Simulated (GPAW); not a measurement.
**Magnetic state of NaFeAs from several starts**

A self-consistent run ends on one state, which hangs on the start. Several orders of NaFeAs are started in GPAW and their energies compared.

Program: GPAW 26.7.0. Level of theory: PBE; plane waves with GPAW's PAW setups, scalar-relativistic. Results are calculated unless marked as measured.

This is a report of a sequence of runs, with most program output left out.

**1. Set-up**

It takes space group P4/nmm (No. 129, tetragonal). Conventional cell: a = 3.877 Å, b = 3.877 Å, c = 7.322 Å, α = 90.00°, β = 90.00°, γ = 90.00°. Nearest to Na lie 5 As at 2.94 to 3.14 Å and 4 Fe at 3.26 Å. Fe has 4 As at 2.49 Å and 4 Fe at 2.74 Å and 4 Na at 3.26 Å nearest. As has 4 Fe at 2.49 Å and 5 Na at 2.94 to 3.14 Å nearest. Farther neighbours are not listed.

The cell comes from a database of computed structures and need not be the stable phase.

**2. Order 1, typed as ferro ++**

The parallel start comes first: it fits the smallest cell, keeps the most symmetry and shows whether parallel moments form.

order1.py reads:

```python
import json
import numpy as np
from ase import Atoms
from ase.parallel import paropen, parprint
from gpaw import GPAW

atoms = Atoms(['Na', 'Na', 'Fe', 'Fe', 'As', 'As'],
    cell=[[3.87676772, 0.0, 0.0],
         [0.0, 3.87676772, 0.0],
         [0.0, 0.0, 7.32216623]],
    scaled_positions=[[0.0, 0.5, 0.3571843],
         [0.5, 0.0, 0.6428157],
         [0.0, 0.0, 0.0],
         [0.5, 0.5, 0.0],
         [0.5, 0.0, 0.21371917],
         [0.0, 0.5, 0.78628083]],
    pbc=True,
    magmoms=[0.0, 0.0, 2.8, 2.8, 0.0, 0.0])
atoms.calc = GPAW(mode={'name': 'pw', 'ecut': 700},
    xc='PBE',
    kpts={'size': (10, 10, 6), 'gamma': True},
    occupations={'name': 'fermi-dirac', 'width': 0.1},
    convergence={'density': 1e-05, 'energy': 1e-05},
    maxiter=200,
    symmetry={'tolerance': 1e-4},
    txt='order1.txt')
e = atoms.get_potential_energy(force_consistent=True)
res = {'free_energy': e, 'energy_sigma0': atoms.get_potential_energy(), 'fermi_energy': atoms.calc.get_fermi_level()}
res['moments'] = atoms.get_magnetic_moments().tolist()
res['total'] = atoms.get_magnetic_moment()
parprint('site moments (muB):', np.round(res['moments'], 3))
parprint(f"total moment: {res['total']:.3f} muB")
parprint(f'free energy: {e:.6f} eV')
atoms.calc.write('order1.gpw')
with paropen('results.json', 'w') as f:
    json.dump(res, f)
```

Launch:

```
OMP_NUM_THREADS=1 mpirun -n 4 gpaw python order1.py > order1.log
```

It took 2.2 min on 4 MPI ranks of Arm Neoverse V2, shared host; peak memory 1.4 GiB.

Spin moment in the augmentation sphere by atom:

```
atom  spin moment in the augmentation sphere (μB)
 Na1                                         0.01
 Na2                                         0.01
 Fe3                                         2.20
 Fe4                                         2.20
 As5                                        -0.05
 As6                                        -0.05
```

Numbers from this step:

- magnetization: 4.463 μB
- final state: ferromagnetic

After 17 cycles the largest moment stands at 2.20 μB.

**3. Order 2, typed as antiferro q=(1/2,1/2,0) +-+-**

An opposed order shows whether the pairs that it reverses prefer unlike signs.

The cell is doubled to 12 atoms to hold this order. Its mesh is chosen so that both cells sample the same points.

order2.py reads:

```python
import json
import numpy as np
from ase import Atoms
from ase.parallel import paropen, parprint
from gpaw import GPAW

atoms = Atoms(['Na', 'Na', 'Na', 'Na', 'Fe', 'Fe', 'Fe', 'Fe', 'As', 'As', 'As', 'As'],
    cell=[[7.75353544, 0.0, 0.0],
         [3.87676772, 3.87676772, 0.0],
         [0.0, 0.0, 7.32216623]],
    scaled_positions=[[0.75, 0.5, 0.3571843],
         [0.25, 0.5, 0.3571843],
         [0.25, 0.0, 0.6428157],
         [0.75, 0.0, 0.6428157],
         [0.0, 0.0, 0.0],
         [0.5, 0.0, 0.0],
         [0.0, 0.5, 0.0],
         [0.5, 0.5, 0.0],
         [0.25, 0.0, 0.21371917],
         [0.75, 0.0, 0.21371917],
         [0.75, 0.5, 0.78628083],
         [0.25, 0.5, 0.78628083]],
    pbc=True,
    magmoms=[0.0, 0.0, 0.0, 0.0, 2.8, -2.8, 2.8, -2.8, 0.0, 0.0, 0.0, 0.0])
atoms.calc = GPAW(mode={'name': 'pw', 'ecut': 700},
    xc='PBE',
    kpts={'size': (5, 10, 6), 'gamma': True},
    occupations={'name': 'fermi-dirac', 'width': 0.1},
    convergence={'density': 1e-05, 'energy': 1e-05},
    maxiter=200,
    symmetry={'tolerance': 1e-4},
    txt='order2.txt')
e = atoms.get_potential_energy(force_consistent=True)
res = {'free_energy': e, 'energy_sigma0': atoms.get_potential_energy(), 'fermi_energy': atoms.calc.get_fermi_level()}
res['moments'] = atoms.get_magnetic_moments().tolist()
res['total'] = atoms.get_magnetic_moment()
parprint('site moments (muB):', np.round(res['moments'], 3))
parprint(f"total moment: {res['total']:.3f} muB")
parprint(f'free energy: {e:.6f} eV')
atoms.calc.write('order2.gpw')
with paropen('results.json', 'w') as f:
    json.dump(res, f)
```

Launch:

```
OMP_NUM_THREADS=1 mpirun -n 4 gpaw python order2.py > order2.log
```

Elapsed: 14 min, on 4 MPI ranks; peak memory 3.4 GiB; 55 min of CPU time.

Spin moment in the augmentation sphere by atom:

```
atom  spin moment in the augmentation sphere (μB)
 Na1                                         0.00
 Na2                                         0.00
 Na3                                         0.00
 Na4                                         0.00
 Fe5                                         2.33
 Fe6                                        -2.33
 Fe7                                         2.33
 Fe8                                        -2.33
 As9                                         0.00
As10                                         0.00
As11                                         0.00
As12                                         0.00
```

Numbers from this step:

- magnetization: 0 μB
- final state: antiferromagnetic

It lies 81.8 meV a seeded atom under the first start, and its largest moment is 2.33 μB against 2.20 μB.

**4. Order 3, typed as no spin polarisation**

A run without seeds gives the energy of the state without moments.

nospin.py reads:

```python
import json
import numpy as np
from ase import Atoms
from ase.parallel import paropen, parprint
from gpaw import GPAW

atoms = Atoms(['Na', 'Na', 'Fe', 'Fe', 'As', 'As'],
    cell=[[3.87676772, 0.0, 0.0],
         [0.0, 3.87676772, 0.0],
         [0.0, 0.0, 7.32216623]],
    scaled_positions=[[0.0, 0.5, 0.3571843],
         [0.5, 0.0, 0.6428157],
         [0.0, 0.0, 0.0],
         [0.5, 0.5, 0.0],
         [0.5, 0.0, 0.21371917],
         [0.0, 0.5, 0.78628083]],
    pbc=True)
atoms.calc = GPAW(mode={'name': 'pw', 'ecut': 700},
    xc='PBE',
    kpts={'size': (10, 10, 6), 'gamma': True},
    occupations={'name': 'fermi-dirac', 'width': 0.1},
    convergence={'density': 1e-05, 'energy': 1e-05},
    maxiter=200,
    symmetry={'tolerance': 1e-4},
    txt='nospin.txt')
e = atoms.get_potential_energy(force_consistent=True)
res = {'free_energy': e, 'energy_sigma0': atoms.get_potential_energy(), 'fermi_energy': atoms.calc.get_fermi_level()}
parprint(f'free energy: {e:.6f} eV')
atoms.calc.write('nospin.gpw')
with paropen('results.json', 'w') as f:
    json.dump(res, f)
```

Launch:

```
OMP_NUM_THREADS=1 mpirun -n 4 gpaw python nospin.py > nospin.log
```

Run time: 49 s. Hardware: 4 MPI ranks; peak memory 1.1 GiB.

Read from the output:

```yaml
final_state: non-magnetic (no spin polarisation)
```

It lies 220 meV a seeded atom over the first start.

**5. The states side by side**

These are free energies at a smearing of 0.1 eV, so its entropy term is in the differences. They are divided by the number of seeded atoms, so that cells of unlike size compare. Wavevectors q in the names are fractions of the reciprocal vectors of the first run's cell.

Orders:

```
                       start        final state  typed order kept  energy over the lowest (meV a seeded atom)  largest site moment (μB)  net moment (μB a primitive cell)  mesh matched  CPU time (s)
                    ferro ++      ferromagnetic               yes                                       81.78                       2.2                             4.463           yes         531.5
antiferro q=(1/2,1/2,0) +-+-  antiferromagnetic               yes                                           0                     2.328                                 0           yes          3278
        no spin polarisation       non-magnetic                 -                                       301.8                         0                                 0           yes           194
```

**6. Outcome**

| Quantity | Value |
| --- | --- |
| lowest state found | antiferromagnetic (typed antiferro q=(1/2,1/2,0) +-+-) |
| largest site moment | 2.33 μB |
| next state | ferromagnetic, 81.8 meV a seeded atom higher |
| energy gained by spin polarisation | 302 meV a seeded atom |

The lowest state found is antiferromagnetic, reached from the start antiferro q=(1/2,1/2,0) +-+-, with moments up to 2.33 μB. The next state costs 82 meV a seeded atom. This is the lowest of 3 finished starts, no proof of the ground state.

[Logs and program files are shortened in this print: banners, set-up blocks, solver, clock and traceback lines can be left out without a mark of their own.]

[Logs are printed without paths, hosts, clocks, repeated set-up lines and the standing remarks that a program may print on its own settings, such as how far it seeks lower states.]

[Hosts, paths, dates, database ids (printed as entryN), source tags and the programs' standing remarks are cut or masked in the printed files.]

[Where a cell is said to come from a database of computed structures, the database is the Materials Project.]
